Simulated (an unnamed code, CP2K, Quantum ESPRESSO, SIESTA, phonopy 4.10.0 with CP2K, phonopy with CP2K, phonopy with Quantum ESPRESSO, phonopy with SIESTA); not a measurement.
# BN (P6_3mc): zone-centre modes from displaced atoms, part 2 of 2

Aim: the zone-centre modes of BN (P6_3mc) from the forces on displaced atoms, in more than one program.

Quantum ESPRESSO 7.5; DFT LDA, plane waves, GBRV ultrasoft pseudopotentials (first level; the others are named where they enter).

So far, highest optical zone-centre mode (no LO-TO term) (cm⁻¹): step 5 (from forces to phonons, Quantum ESPRESSO LDA (own cell)) 1134; step 8 (force constants by phonopy, SIESTA LDA TZP (own cell)) 1133.

## 11. Forces on displaced atoms, CP2K LDA DZVP-MOLOPT-SR-GTH

Contents of forces.py:

```python
import os
import numpy as np
from ase.io import read, write
from ase.units import Rydberg
from ase.calculators.cp2k import CP2K
from glob import glob

INP = '''&FORCE_EVAL
 &DFT
  &XC
   &XC_FUNCTIONAL PADE
   &END
  &END
  &MGRID
   REL_CUTOFF 60
  &END
  &QS
   EPS_DEFAULT 1E-12
  &END
  &KPOINTS
   SCHEME MONKHORST-PACK 9 9 6
   GAMMA_CENTERED T
  &END
  &SCF
   EPS_SCF 2E-8
   SCF_GUESS ATOMIC
   ADDED_MOS 8
   &DIAGONALIZATION
   &END
   &MIXING
    METHOD BROYDEN_MIXING
    ALPHA 0.2
    NBUFFER 10
   &END
   &SMEAR
    METHOD FERMI_DIRAC
    ELECTRONIC_TEMPERATURE 300
   &END
  &END
 &END
&END'''

def calculator(label):
    return CP2K(command='mpirun -n 4 cp2k.psmp -s', label=label, xc=None, basis_set='DZVP-MOLOPT-SR-GTH', basis_set_file='BASIS_MOLOPT',
                potential_file='GTH_POTENTIALS', pseudo_potential='GTH-PADE', cutoff=1200 * Rydberg, max_scf=200,
                stress_tensor=False, print_level='MEDIUM', inp=INP)

forces = []
for name in sorted(glob('POSCAR-*')):
    atoms = read(name, format='vasp')
    atoms.calc = calculator(name.replace('POSCAR', 'disp'))
    forces.append(atoms.get_forces())
    print(name, 'energy', round(atoms.get_potential_energy(), 6), 'eV  largest force', round(float(abs(forces[-1]).max()), 5), 'eV/A', flush=True)
    atoms.calc.close()
np.save('forces.npy', np.array(forces))
```

Contents of POSCAR:

```
B  N 
 1.0000000000000000
     2.5259152398341369    0.0000000000000000    0.0000000000000000
    -1.2629576199170685    2.1875067655026261    0.0000000000000000
     0.0000000000000000    0.0000000000000000    4.1789993999999995
 B   N  
   2   2
Direct
  0.6666666666666667  0.3333333333333333  0.9997302000000000
  0.3333333333333334  0.6666666666666666  0.4997302000000000
  0.6666666666666667  0.3333333333333333  0.6252631000000000
  0.3333333333333334  0.6666666666666666  0.1252631000000000
```

Contents of displace.py:

```python
import phonopy
from phonopy.interface.calculator import read_crystal_structure, write_supercells_with_displacements

cell, info = read_crystal_structure('POSCAR', interface_mode='vasp')
ph = phonopy.Phonopy(cell, supercell_matrix=[1, 1, 1], primitive_matrix='P')
ph.generate_displacements(distance=0.02)
write_supercells_with_displacements('vasp', ph.supercell, ph.supercells_with_displacements)
ph.save('phonopy_disp.yaml')
print(len(ph.supercells_with_displacements), 'displaced supercells of', len(ph.supercell), 'atoms')
```

Launch:

```bash
python displace.py
python forces.py
```

Numbers from this step:

```
net force left over, by displaced cell : 0.00165, 0.00162, 3.80e-4, 7.20e-4 eV/Å
```

The largest force components lie between 0.61 and 0.68 eV/Å.

## 12. From forces to phonons, CP2K LDA DZVP-MOLOPT-SR-GTH

Contents of phonons.py:

```python
import numpy as np
import phonopy

ph = phonopy.load('phonopy_disp.yaml', produce_fc=False, is_nac=False)
f = np.load('forces.npy')
ph.forces = f - f.mean(axis=1, keepdims=True)
ph.produce_force_constants()
ph.symmetrize_force_constants()
ph.run_qpoints([[0, 0, 0]])
print('THz', np.round(ph.qpoints.frequencies[0], 3))
ph.set_irreps([0, 0, 0], degeneracy_tolerance=0.05)
ph.show_irreps()
```

Launch:

```bash
python phonons.py
```

Numbers from this step:

| Item | Value |
| --- | --- |
| highest optical zone-centre mode (no LO-TO term) | 1137 cm⁻¹ |
| lowest optical zone-centre mode | 479.1 cm⁻¹ |

No LO-TO term; unit eigenvectors of the mass-weighted matrix. Modes at Γ, with each element's share of the kinetic energy:

```
mode  frequency (cm⁻¹)  B %  N %
   1               0.0   44   56
   2               0.0   44   56
   3               0.0   44   56
   4             479.1   41   59
   5             479.1   41   59
   6             982.8   22   78
   7             987.2   59   41
   8             987.2   59   41
   9            1053.5   56   44
  10            1088.6   56   44
  11            1088.6   56   44
  12            1136.7   78   22
```

The highest optical mode goes from 1134.2 cm⁻¹ in the first level to 1136.7 cm⁻¹ in the same cell.

## 13. The two compared: Quantum ESPRESSO LDA GBRV ultrasoft 45 (own cell) and CP2K LDA DZVP-MOLOPT-SR-GTH 1200

Modes are paired by rank here, not by symmetry.

Numbers from this step:

* root-mean-square difference: 4.77 cm⁻¹
* largest difference: 7.59 cm⁻¹

Mode numbers are those of the first run; the acoustic modes at Γ are left out. Frequencies side by side, by row:

```csv
q (reciprocal lattice),mode,Quantum ESPRESSO LDA GBRV ultrasoft 45 (own cell) (cm⁻¹),CP2K LDA DZVP-MOLOPT-SR-GTH 1200 (cm⁻¹)
0 0 0,4,474.9,479.1
0 0 0,5,474.9,479.1
0 0 0,6,984.1,982.8
0 0 0,7,984.1,987.2
0 0 0,8,984.1,987.2
0 0 0,9,1048,1054
0 0 0,10,1081,1089
0 0 0,11,1081,1089
0 0 0,12,1134,1137
```

The largest difference on the solved modes is 7.6 cm⁻¹, 0.67 % of the first level's highest frequency, between 1081 and 1089 cm⁻¹ as paired by rank.

## 14. The ladder

Results are set side by side.

Optical modes at the zone centre, no LO-TO term. Levels:

| level | volume (Å³/atom) | highest (cm⁻¹) | median (cm⁻¹) | lowest optical (cm⁻¹) | imaginary modes |
| --- | --- | --- | --- | --- | --- |
| Quantum ESPRESSO LDA GBRV ultrasoft 45 (own cell) | 5.773 | 1134 | 984.1 | 474.9 | 0 |
| SIESTA LDA TZP (own cell) | 5.802 | 1133 | 1000 | 473.7 | 0 |
| CP2K LDA DZVP-MOLOPT-SR-GTH 1200 | 5.773 | 1137 | 987.2 | 479.1 | 0 |

The highest mode spans 1133.4 to 1136.7 cm⁻¹ over the rows.

## 15. Results

- space group after relaxation: P6_3mc
- highest and lowest optical mode, Quantum ESPRESSO LDA GBRV ultrasoft 45 (own cell): 1134 and 475 cm⁻¹
- highest and lowest optical mode, SIESTA LDA TZP (own cell): 1133 and 474 cm⁻¹
- highest and lowest optical mode, CP2K LDA DZVP-MOLOPT-SR-GTH 1200: 1137 and 479 cm⁻¹
- highest optical zone-centre mode (no LO-TO term) (first level): 1134 cm⁻¹

What this shows: With Quantum ESPRESSO LDA the optical modes of BN at the zone centre run from 475 to 1134 cm⁻¹, so it is stable at Γ. Without the LO-TO term the highest polar mode is the transverse one. In the first level's cell, CP2K LDA DZVP-MOLOPT-SR-GTH 1200 misses Quantum ESPRESSO LDA GBRV ultrasoft 45 by 0.42 % of its highest frequency (root mean square). Each in its own relaxed cell, SIESTA LDA TZP misses Quantum ESPRESSO LDA GBRV ultrasoft 45 by 1.1 % of its highest frequency (root mean square). SIESTA LDA TZP (own cell) and CP2K LDA DZVP-MOLOPT-SR-GTH 1200 stand 0.82 % apart by the same measure. Where modes are paired by rank, a crossing of modes can hide larger changes than these shares show. No row of the table has an imaginary mode at the zone centre; other wavevectors were not solved. No LO-TO term was added to the displaced-cell results, so polar modes near Γ lack their splitting. These are harmonic frequencies at zero temperature: anharmonic shifts and linewidths and thermal expansion are left out. The unnamed code's run uses PAW files made for PBE under another functional. The structure comes from a database and need not be the phase that is stable at ambient conditions.

[Host names and launcher messages were left out of these logs when they were recorded.]

[Logs are printed without paths, hosts, clocks, repeated set-up lines and the standing remarks that a program may print on its own settings, such as how far it seeks lower states.]

[Hosts, paths, dates, database ids (printed as entryN), source tags and the programs' standing remarks are cut or masked in the printed files.]
